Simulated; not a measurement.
# The complex V_N-V_Al in AlN (F-43m) at charge −1

How does the lattice of AlN (F-43m) respond to V_N-V_Al at charge −1, and which states lie at the filling edge? The model is a cell of 54 host atoms with 1 N and 1 Al taken out.

Main program and level: unnamed code; plane-wave PAW DFT, r2SCAN; relaxation and single points of a defect supercell at fixed charge in a uniform background.

**1. Set-up**

The cell holds 52 atoms: 26 Al and 26 N. Cell: a = 9.269 Å, b = 9.269 Å, c = 9.269 Å, α = 60.0°, β = 60.0°, γ = 60.0°. It derives from AlN (space group F-43m). Nearest the centre at fractional (0.375, 0.375, 0.542): Al27 at 2.38 Å, Al31 at 2.38 Å, Al43 at 2.38 Å, N12 at 2.38 Å, N24 at 2.38 Å, N28 at 2.38 Å, N16 at 3.23 Å, N10 at 3.23 Å. The cell carries charge −1.

Structure file:

```xyz
52
Lattice="0.0000 6.5542 6.5542 6.5542 0.0000 6.5542 6.5542 6.5542 0.0000" Properties=species:S:1:pos:R:3 pbc="T T T"
Al    0.0000    0.0000    0.0000
N     1.0924    1.0924    1.0924
Al    2.1847    2.1847    0.0000
N     3.2771    3.2771    1.0924
Al    4.3695    4.3695    0.0000
N     5.4618    5.4618    1.0924
Al    2.1847    0.0000    2.1847
N     3.2771    1.0924    3.2771
Al    4.3695    2.1847    2.1847
N     5.4618    3.2771    3.2771
Al    6.5542    4.3695    2.1847
N     7.6466    5.4618    3.2771
Al    4.3695    0.0000    4.3695
N     5.4618    1.0924    5.4618
Al    6.5542    2.1847    4.3695
N     7.6466    3.2771    5.4618
Al    8.7389    4.3695    4.3695
N     9.8313    5.4618    5.4618
Al    0.0000    2.1847    2.1847
N     1.0924    3.2771    3.2771
Al    2.1847    4.3695    2.1847
N     3.2771    5.4618    3.2771
Al    4.3695    6.5542    2.1847
N     5.4618    7.6466    3.2771
Al    2.1847    2.1847    4.3695
N     3.2771    3.2771    5.4618
Al    4.3695    4.3695    4.3695
N     7.6466    7.6466    5.4618
Al    4.3695    2.1847    6.5542
N     5.4618    3.2771    7.6466
Al    6.5542    4.3695    6.5542
N     7.6466    5.4618    7.6466
Al    8.7389    6.5542    6.5542
N     9.8313    7.6466    7.6466
Al    0.0000    4.3695    4.3695
N     1.0924    5.4618    5.4618
Al    2.1847    6.5542    4.3695
N     3.2771    7.6466    5.4618
Al    4.3695    8.7389    4.3695
N     5.4618    9.8313    5.4618
Al    2.1847    4.3695    6.5542
N     3.2771    5.4618    7.6466
Al    4.3695    6.5542    6.5542
N     5.4618    7.6466    7.6466
Al    6.5542    8.7389    6.5542
N     7.6466    9.8313    7.6466
Al    4.3695    4.3695    8.7389
N     5.4618    5.4618    9.8313
Al    6.5542    6.5542    8.7389
N     7.6466    7.6466    9.8313
Al    8.7389    8.7389    8.7389
N     9.8313    9.8313    9.8313
```

Screening for the image-charge correction: ε∞ = 4.64, ε0 = 8.51, computed on the host (DFPT, PBEsol, on the r2SCAN cell), and a cell off the functional's own equilibrium shifts the ionic part.

The cell's shortest repeat is 9.3 Å.

The total moment is held at 1 μB.

**2. Relaxing the atoms, r2SCAN**

Each atom starts 0.05 Å or so off its site in a random direction: a symmetric start keeps its symmetry, and would miss off-centre moves and Jahn–Teller distortions. Forces are taken at one point at (¼, ¼, ¼). The cell holds 1 electron more than the neutral one, with a uniform background that keeps it neutral on the whole. The electron count is odd, so at least one spin is unpaired; this run locks the moment at 1 μB.

qm1_M1.relax/input.yaml reads:

```yaml
crystal:
  lattice:
    - [0.0, 6.55418986, 6.55418986]
    - [6.55418986, 0.0, 6.55418986]
    - [6.55418986, 6.55418986, 0.0]
  atoms:
    - { symbol: Al, position: [0.0, 0.0, 0.0] }
    - { symbol: "N", position: [0.08333333, 0.08333333, 0.08333333] }
    - { symbol: Al, position: [0.0, 0.0, 0.33333333] }
    - { symbol: "N", position: [0.08333333, 0.08333333, 0.41666667] }
    - { symbol: Al, position: [0.0, 0.0, 0.66666667] }
    - { symbol: "N", position: [0.08333333, 0.08333333, 0.75] }
    - { symbol: Al, position: [0.0, 0.33333333, 0.0] }
    - { symbol: "N", position: [0.08333333, 0.41666667, 0.08333333] }
    - { symbol: Al, position: [0.0, 0.33333333, 0.33333333] }
    - { symbol: "N", position: [0.08333333, 0.41666667, 0.41666667] }
    - { symbol: Al, position: [0.0, 0.33333333, 0.66666667] }
    - { symbol: "N", position: [0.08333333, 0.41666667, 0.75] }
    - { symbol: Al, position: [0.0, 0.66666667, 0.0] }
    - { symbol: "N", position: [0.08333333, 0.75, 0.08333333] }
    - { symbol: Al, position: [0.0, 0.66666667, 0.33333333] }
    - { symbol: "N", position: [0.08333333, 0.75, 0.41666667] }
    - { symbol: Al, position: [0.0, 0.66666667, 0.66666667] }
    - { symbol: "N", position: [0.08333333, 0.75, 0.75] }
    - { symbol: Al, position: [0.33333333, 0.0, 0.0] }
    - { symbol: "N", position: [0.41666667, 0.08333333, 0.08333333] }
    - { symbol: Al, position: [0.33333333, 0.0, 0.33333333] }
    - { symbol: "N", position: [0.41666667, 0.08333333, 0.41666667] }
    - { symbol: Al, position: [0.33333333, 0.0, 0.66666667] }
    - { symbol: "N", position: [0.41666667, 0.08333333, 0.75] }
    - { symbol: Al, position: [0.33333333, 0.33333333, 0.0] }
    - { symbol: "N", position: [0.41666667, 0.41666667, 0.08333333] }
    - { symbol: Al, position: [0.33333333, 0.33333333, 0.33333333] }
    - { symbol: "N", position: [0.41666667, 0.41666667, 0.75] }
    - { symbol: Al, position: [0.33333333, 0.66666667, 0.0] }
    - { symbol: "N", position: [0.41666667, 0.75, 0.08333333] }
    - { symbol: Al, position: [0.33333333, 0.66666667, 0.33333333] }
    - { symbol: "N", position: [0.41666667, 0.75, 0.41666667] }
    - { symbol: Al, position: [0.33333333, 0.66666667, 0.66666667] }
    - { symbol: "N", position: [0.41666667, 0.75, 0.75] }
    - { symbol: Al, position: [0.66666667, 0.0, 0.0] }
    - { symbol: "N", position: [0.75, 0.08333333, 0.08333333] }
    - { symbol: Al, position: [0.66666667, 0.0, 0.33333333] }
    - { symbol: "N", position: [0.75, 0.08333333, 0.41666667] }
    - { symbol: Al, position: [0.66666667, 0.0, 0.66666667] }
    - { symbol: "N", position: [0.75, 0.08333333, 0.75] }
    - { symbol: Al, position: [0.66666667, 0.33333333, 0.0] }
    - { symbol: "N", position: [0.75, 0.41666667, 0.08333333] }
    - { symbol: Al, position: [0.66666667, 0.33333333, 0.33333333] }
    - { symbol: "N", position: [0.75, 0.41666667, 0.41666667] }
    - { symbol: Al, position: [0.66666667, 0.33333333, 0.66666667] }
    - { symbol: "N", position: [0.75, 0.41666667, 0.75] }
    - { symbol: Al, position: [0.66666667, 0.66666667, 0.0] }
    - { symbol: "N", position: [0.75, 0.75, 0.08333333] }
    - { symbol: Al, position: [0.66666667, 0.66666667, 0.33333333] }
    - { symbol: "N", position: [0.75, 0.75, 0.41666667] }
    - { symbol: Al, position: [0.66666667, 0.66666667, 0.66666667] }
    - { symbol: "N", position: [0.75, 0.75, 0.75] }
  host:
    repeats: [3, 3, 3]
    atoms:
      - { symbol: Al, position: [0.0, 0.0, 0.0] }
      - { symbol: "N", position: [0.25, 0.25, 0.25] }
total_charge: -1
basis:
  ecutwfc: 500
  xc_grid: 2
hamiltonian:
  xc: r2scan
  pseudopotentials: { kind: paw, paw: { folder: soft_1 } }
kpoints:
  mp_grid: { grid: [1, 1, 1], shift: [0.25, 0.25, 0.25] }
magnetization:
  spin_polarized: true
  initial_magnetization: 1
  spin_locking: { lock_magnetization: hard }
scf:
  occupations: { method: fixed }
  max_iter: 80
output:
  forces: true
  charged_corrections:
    epsilon: 4.64
    static_epsilon: 8.51
    defect_position: [0.375, 0.375, 0.541667]
relax:
  f_tol: 0.02
  max_steps: 80
  random_displacement: { amplitude: 0.05, seed: 3563 }
checkpoint:
  write: "../qm1_M1.relax.run"
  compress: false
  write_wavefunctions: true
  write_every: 100000
```

On the command line:

```console
$ dft run input.yaml --threads 4 --pin off --max-ram 7536MiB --backend cpu --events-out ev --progress --plain --runs-dir out
```

Numbers of over 12 decimals in the logs are rounded to 6 here.

The program printed:

```text
[... repeated set-up lines and file paths are left out, and long positions are rounded to six places ...]
Warning: This run holds its total moment fixed (magnetization.spin_locking.lock_magnetization: hard) and mixes its density by anderson or broyden (scf.mixing.algorithm, typed or taken by auto). [...]
Engine: dft, aarch64-unknown-linux-gnu
Pseudopotentials: kind: paw
Pseudopotential: Al, paw, valence charge 3, recommended cutoff 500 eV (meta_gga), soft_1/Al.paw
Pseudopotential: N, paw, valence charge 5, recommended cutoff 500 eV (meta_gga), soft_1/N.paw
Functional definition: r2SCAN
  parameter k0 = 0.174
  parameter k1 = 0.065
  parameter a1 = 4.9479
  exchange = r2scan_x(k0 = k0, k1 = k1, a1 = a1)
  correlation = r2scan_c
Crystal: 52 atoms, lattice volume = 563.102 Å³
Basis set: ecut = 500 eV, 14331 PW (Γ), exchange–correlation on 144×144×144 points (8 copies of the dense FFT grid, shifted against one another)
Bands: 157, of which v1, the nominal top of the filled ones, is band 105 counted from 1 (104 counted from 0)
Symmetry: 1 space group operations
k-points: 1
Non-local potential: Al, projectors of the file, l = 0: 2, l = 1: 2, l = 2: 1
Non-local potential: N, projectors of the file, l = 0: 2, l = 1: 2, l = 2: 1
PAW form: soft (Blöchl's): semilocal exchange-correlation on the pseudo side does not see the compensation charge
PAW frozen core: Al, regenerated for the run's functional (the file was generated under x = pbe(κ = 0.804, μ = 0.219515), c = pbe(β = 0.066725))
PAW frozen core: N, regenerated for the run's functional (the file was generated under x = pbe(κ = 0.804, μ = 0.219515), c = pbe(β = 0.066725))
PAW one-centre angular grid: Al, 302 points (default); XC on 160 Gauss nodes
PAW one-centre angular grid: N, 302 points (default); XC on 160 Gauss nodes
Initial density: superposition of atomic densities (chi_scale 0.1, normalization cell, long waves kept (reshape's long-wave potential 0.14 eV rms))
Starting moments: Σ|m| = 1 μB on 52 of 52 sites
Initial wavefunctions: pseudopotential atomic-orbital guess
Functional: x = r2scan, c = r2scan; τ floored in thin density (d = 2e-4 eV/Å³)
SCF iter   1: F=—  HF=-24143.804309 eV  |F-HF|=—  |Δ(HF+E_count)|=         —  Δρ=6.48e-2 (↑6.37e-2 ↓6.48e-2)  dr2=1.21e2  dr2_τ=3.44e0  dr2_m=7.05e-2  M=1.000 μB ∫|m|=1.010 μB  β_m=1.20  ethr=3.10e-3  ⟨swp⟩=5.0  Hψ=1036  notcnv=0  defer=100
preconditioner: auto → Resta (q_TF=auto, 2.313 Å⁻¹)  ε∞=3.3  [insulator: Δε(μ)=0.930 eV  Ē_g=14.881 eV  n_scr=112 (ndim 8)  ℏωp=22.6 eV  f_vac=0.000  ε∞_Penn≈3.3]
spin=Collinear: Resta preconditioning applied to the charge; magnetization (m = ρ↑ − ρ↓) channel mixes plain (no charge-response kernel on spin).
SCF iter   2: F=—  HF=-24121.274139 eV  |F-HF|=—  |Δ(HF+E_count)|=    2.25e1  Δρ=3.35e-2 (↑3.35e-2 ↓3.32e-2)  dr2=3.22e1  dr2_τ=2.69e-1  dr2_m=3.59e-3  M=1.000 μB ∫|m|=1.080 μB  β_m=1.20  ethr=3.10e-3  ⟨swp⟩=3.0  Hψ=554  notcnv=0  defer=101  κ⁻¹=1.0e0(r=1)
SCF iter   3: F=—  HF=-24118.588680 eV  |F-HF|=—  |Δ(HF+E_count)|=    2.69e0  Δρ=2.36e-2 (↑1.73e-2 ↓2.36e-2)  dr2=6.77e0  dr2_τ=7.59e-2  dr2_m=3.12e-1  M=1.000 μB ∫|m|=1.294 μB  β_m=1.20  ethr=3.10e-3  ⟨swp⟩=3.0  Hψ=498  notcnv=0  defer=101  κ⁻¹=9.7e-2(r=2)
SCF iter   4: F=—  HF=-24119.176582 eV  |F-HF|=—  |Δ(HF+E_count)|=   5.88e-1  Δρ=1.57e-2 (↑1.41e-2 ↓1.57e-2)  dr2=3.65e0  dr2_τ=3.31e-2  dr2_m=2.78e-2  M=1.000 μB ∫|m|=1.235 μB  β_m=1.20  ethr=3.10e-3  ⟨swp⟩=2.0  Hψ=439  notcnv=0  defer=98  κ⁻¹=1.3e-2(r=3)
SCF iter   5: F=—  HF=-24119.286629 eV  |F-HF|=—  |Δ(HF+E_count)|=   1.10e-1  Δρ=6.82e-3 (↑6.82e-3 ↓6.65e-3)  dr2=6.60e-1  dr2_τ=7.96e-3  dr2_m=4.80e-3  M=1.000 μB ∫|m|=1.262 μB  β_m=1.20  ethr=1.75e-3  ⟨swp⟩=2.0  Hψ=499  notcnv=0  defer=100  κ⁻¹=2.3e-3(r=4)
SCF iter   6: F=—  HF=-24119.364413 eV  |F-HF|=—  |Δ(HF+E_count)|=   7.78e-2  Δρ=2.59e-3 (↑1.91e-3 ↓2.59e-3)  dr2=8.87e-2  dr2_τ=9.74e-4  dr2_m=3.92e-3  M=1.000 μB ∫|m|=1.224 μB  β_m=1.20  ethr=3.16e-4  ⟨swp⟩=2.5  Hψ=442  notcnv=0  defer=101  κ⁻¹=7.7e-4(r=5)
SCF iter   7: F=—  HF=-24119.377476 eV  |F-HF|=—  |Δ(HF+E_count)|=   1.31e-2  Δρ=2.76e-3 (↑9.45e-4 ↓2.76e-3)  dr2=7.11e-2  dr2_τ=1.16e-3  dr2_m=1.00e-2  M=1.000 μB ∫|m|=1.215 μB  β_m=1.20  ethr=4.25e-5  ⟨swp⟩=2.5  Hψ=446  notcnv=0  defer=101  κ⁻¹=5.3e-4(r=6)
SCF iter   8: F=—  HF=-24119.380955 eV  |F-HF|=—  |Δ(HF+E_count)|=   3.48e-3  Δρ=2.84e-3 (↑8.14e-4 ↓2.84e-3)  dr2=8.38e-2  dr2_τ=9.89e-4  dr2_m=9.50e-3  M=1.000 μB ∫|m|=1.214 μB  β_m=1.20  ethr=3.40e-5  ⟨swp⟩=2.0  Hψ=302  notcnv=0  defer=101  κ⁻¹=1.4e-5(r=7)
SCF iter   9: F=—  HF=-24119.380907 eV  |F-HF|=—  |Δ(HF+E_count)|=   4.86e-5  Δρ=2.76e-3 (↑8.10e-4 ↓2.76e-3)  dr2=7.97e-2  dr2_τ=9.23e-4  dr2_m=8.86e-3  M=1.000 μB ∫|m|=1.214 μB  β_m=1.20  ethr=3.40e-5  ⟨swp⟩=1.0  Hψ=220  notcnv=0  defer=94  κ⁻¹=3.3e-7(r=8)
SCF iter  10: F=—  HF=-24119.380181 eV  |F-HF|=—  |Δ(HF+E_count)|=   7.26e-4  Δρ=1.49e-3 (↑5.32e-4 ↓1.49e-3)  dr2=2.22e-2  dr2_τ=3.59e-4  dr2_m=2.56e-3  M=1.000 μB ∫|m|=1.209 μB  β_m=1.20  ethr=3.40e-5  ⟨swp⟩=3.0  Hψ=396  notcnv=0  defer=101  κ⁻¹=8.2e-8(r=8)
[...]
relax step   5: F+E_penalty+E_count = -24121.77306005 eV  Δ(F+E_penalty+E_count) = -2.337e-2 eV  max|allowed force component| = 1.485e-2 eV/Å  Δτ_max = 0.0262 Å  (13 SCF iters, accepted)
NSCF: frozen V_eff on 1 k-points
the band table was solved once a step of the walk had ended and its energy, with any forces and stress, was formed, with the checks that follow a solve (1892 applications of the Hamiltonian). They found nothing against the state; [...]
iter 1 solved again at ethr=2.56e-12 eV; its pass at ethr=3.10e-3 eV (dr2=5.36e-9 eV) is discarded
SCF iter   1: F=—  HF=-24121.773060 eV  |F-HF|=—  |Δ(HF+E_count)|=         —  Δρ=5.81e-7 (↑5.66e-7 ↓5.81e-7)  dr2=5.35e-9  dr2_τ=6.32e-11  dr2_m=8.51e-11  M=1.000 μB ∫|m|=1.197 μB  β_m=1.20  ethr=2.56e-12  ⟨swp⟩=1.0  Hψ=876  notcnv=0
SCF iter   2: F=-24121.773060 eV  HF=-24121.773060 eV  |F-HF|=8.00e-10  |Δ(HF+E_count)|=   1.20e-9  Δρ=4.86e-7 (↑4.11e-7 ↓4.86e-7)  dr2=3.85e-9  dr2_τ=3.43e-11  dr2_m=6.34e-11  M=1.000 μB ∫|m|=1.197 μB  ethr=2.56e-12  ⟨swp⟩=2.0  Hψ=518  notcnv=0
SCF 6 converged in 2 iterations: F = -24121.773060 eV  dr2 = 3.85e-9
NSCF: frozen V_eff on 1 k-points
the band table was solved once a step of the walk had ended and its energy, with any forces and stress, was formed, with the checks that follow a solve (1279 applications of the Hamiltonian). They found nothing against the state; [...]
SCF converged after 2 iterations
Stability not checked: this state was not tested for a lower state beside it, because the mixer in use, unlike msr1, does not test its closes by its own steps (another_mixer; see scf.mixing.algorithm and scf.lower_state_search)
Magnetization: 1.0000 μB (105.0000 up, 104.0000 down)
Absolute magnetization: 1.1992 μB (∫|ρ↑−ρ↓|, with the PAW one-centre terms)
Spin contamination: 0.0124 ħ² per cell (⟨S²⟩ above its minimum at these occupations)
Per-site moments (μB) at R_I (Å): [(1.378632915926444e-5, 0.778079), (-0.00183804, 0.774438), (-4.2868961220681044e-5, 0.774438), [... 49 left out ...]
Free energy (F): -24121.773060 eV
Harris-Foulkes:  -24121.773060 eV  (|F-HF|=8.00e-10)
Internal energy: -24121.773060 eV  (E = F + TS)
E sigma→0 (E₀):  -24121.773060 eV
Fermi energy:    7.758165 (↑ 7.566219, ↓ 7.758165) eV
--- Per-component energies (eV) ---
  E_band       = 221.329316
  E_kinetic    = 4108.410604
  E_local      = -5926.758519  (includes V_loc(G=0)·N_el)
  E_nonlocal   = 1136.696244
  E_hartree    = 2224.174750
  E_xc         = -2506.228254
  E_vxc        = -3068.522940  (∫ρ·V_xc dr)
  E_paw        = -15730.568565  (= ΣΔE_a)
  E_vpaw       = -640.782188  (= ΣTr[D̂ρ^β])
  E_aug_tail   = -0.000158  (compensation charges beyond the density's cutoff)
  E_vtau       = 163.937050  (kinetic-family band-sum trace: ∫τ·v_τ [+ j·A + Jᵃ·Aᵃ] dr)
  E_ewald      = -7425.167666
  E_core_change = -2.331495  (= ΣΔE_core)
  E_smearing   = -0.000000  (= −TS)
  E_closure    = 0.000000  (closes the sum)
  E_deformation_potential = -16.560976  (in the stress; not in F)
  Σ components = -24121.773060   (vs F -24121.773060, Δ=0.00e0)
--- Forces (eV/Å), atoms counted from 1 ---
  atom   1  Al    -0.00037684    -0.00127654    -0.00569679
  atom   2  N     -0.00326309     0.00249810     0.00110867
  [... 9 atoms left out ...]
  atom  12  N      0.00912900    -0.00415713     0.00174195
  [... 3 atoms left out ...]
  atom  16  N      0.00233477     0.00241737    -0.00311290
  [... 7 atoms left out ...]
  atom  24  N     -0.00066764     0.00448006    -0.00019695
  [... 2 atoms left out ...]
  atom  27  Al    -0.00910538    -0.00812359    -0.00372140
  atom  28  N      0.01121159     0.00139717    -0.00186641
  [... 2 atoms left out ...]
  atom  31  Al     0.00013055    -0.00269084     0.00418920
  [... 1 atom left out ...]
  atom  33  Al    -0.01036586     0.00832855    -0.00406107
  [... 5 atoms left out ...]
  atom  39  Al    -0.00418614     0.00480254     0.01503672
  [... 3 atoms left out ...]
  atom  43  Al     0.00347316     0.00060792     0.00617208
  [... 1 atom left out ...]
  atom  45  Al     0.01437958    -0.01185542    -0.00749377
  [... 7 atoms left out ...]
  max |Σ_I F_I| component: 9.09e-3 eV/Å
--- Charged-cell corrections in eV (Makov–Payne, q = -1.000 e, ε = 8.510) ---
  F (periodic)     = -24121.773060  (uncorrected; the corrections below are reported, never added to it)
  E_corr1          = +0.295917  (monopole, q²α_M/2εL)
  F Makov-Payne    = -24121.477143  (F + E_corr1; no measured alignment; for a localised charge, not one spread in a band: unchecked)
  no potential alignment in this run, which stands beside a crystal: run the host's input off dft write-host-input, and read the two finished runs by dft place-levels (neither reads a slab, a wire or a sheet, whose cell leaves a vacuum)
--- Band table (eV) ---
  k-point 0 ↑: bands = ["-9.3942", "-8.6840", "-8.3178", "-8.2963", [... 149 left out ...] "17.4806", "17.5106", "17.9062", "18.0216"]
  k-point 0 ↓: bands = ["-9.3688", "-8.6559", "-8.2966", "-8.2736", [... 149 left out ...] "17.5076", "17.5321", "17.9320", "18.0368"]
--- Relaxed structure (5 steps of the walk, 4 accepted, 0 SCFs on fresh bases) ---
  F+E_penalty+E_count = -24121.77306005 eV   max|allowed force component| = 1.485e-2 eV/Å
  atoms:
    - { symbol: Al, position: [9.12662527425128e-5, 0.001242, -0.000962] }
    - { symbol: N, position: [0.082520, 0.083577, 0.084991] }
    [... 9 atoms left out ...]
    - { symbol: N, position: [0.059659, 0.423831, 0.758072] }
    [... 3 atoms left out ...]
    - { symbol: N, position: [0.085333, 0.748962, 0.416118] }
    [... 7 atoms left out ...]
    - { symbol: N, position: [0.425286, 0.055103, 0.760280] }
    [... 2 atoms left out ...]
    - { symbol: Al, position: [0.335253, 0.337284, 0.333506] }
    - { symbol: N, position: [0.423776, 0.423219, 0.757530] }
    [... 2 atoms left out ...]
    - { symbol: Al, position: [0.336679, 0.660318, 0.334129] }
    [... 1 atom left out ...]
    - { symbol: Al, position: [0.334935, 0.659657, 0.669140] }
    [... 5 atoms left out ...]
    - { symbol: Al, position: [0.666644, 0.003657, 0.665913] }
    [... 3 atoms left out ...]
    - { symbol: Al, position: [0.660443, 0.338189, 0.333122] }
    [... 1 atom left out ...]
    - { symbol: Al, position: [0.660043, 0.336062, 0.668942] }
    [... 7 atoms left out ...]
```

The job ended after 3.2 min (4 threads of Arm Neoverse N1, shared host; peak memory 1.7 GiB; 13 min of CPU time).

Relaxation path:

```tsv
step	energy less that of the first step (eV)	largest force component (eV/Å)
1	0.0000	2.8193
2	-1.8082	1.4046
3	-2.3689	0.4351
4	-2.2685	1.0402
5	-2.3923	0.0149
```

Relaxation step 4 was tried and not accepted.

The atoms that moved most (Å, from the sites as typed, ahead of the random displacement, the mean shift of all atoms taken out):

```tsv
atom	dx	dy	dz	length
N24	-0.122	0.124	-0.129	0.217
N12	0.095	-0.102	-0.109	0.177
N28	0.088	0.096	0.089	0.157
Al33	-0.034	0.027	-0.036	0.057
Al31	-0.041	0.027	-0.021	0.053
Al43	0.026	-0.042	-0.010	0.050
Al45	0.028	-0.028	-0.026	0.048
Al27	0.022	0.014	0.038	0.046
```

The largest force component ends at 0.0149 eV/Å, within the tolerance of 0.02 eV/Å. The energy fell by 2.39 eV, counted from the randomly displaced start.

The atoms nearest to the centre after the run:

```tsv
atom	distance (Å)
Al31	2.340
Al27	2.344
Al43	2.344
N28	2.531
N12	2.548
N24	2.583
Al33	3.193
Al45	3.200
Al17	3.200
N38	3.207
N22	3.208
Al39	3.213
N10	3.218
N16	3.219
N44	3.223
N32	3.224
```

(Part 1 of 2 ends here.)

[Logs are printed without paths, hosts, clocks, repeated set-up lines and the standing remarks that a program may print on its own settings, such as how far it seeks lower states.]

[Hosts, paths, dates, database ids (printed as entryN), source tags and the programs' standing remarks are cut or masked in the printed files.]

[A defect's name tells the site on which it was built; relaxed atoms can leave that site.]

[For some hosts the program warned that the k-mesh of the response run may be too coarse for force constants and the static dielectric constant; such warnings are not shown here.]
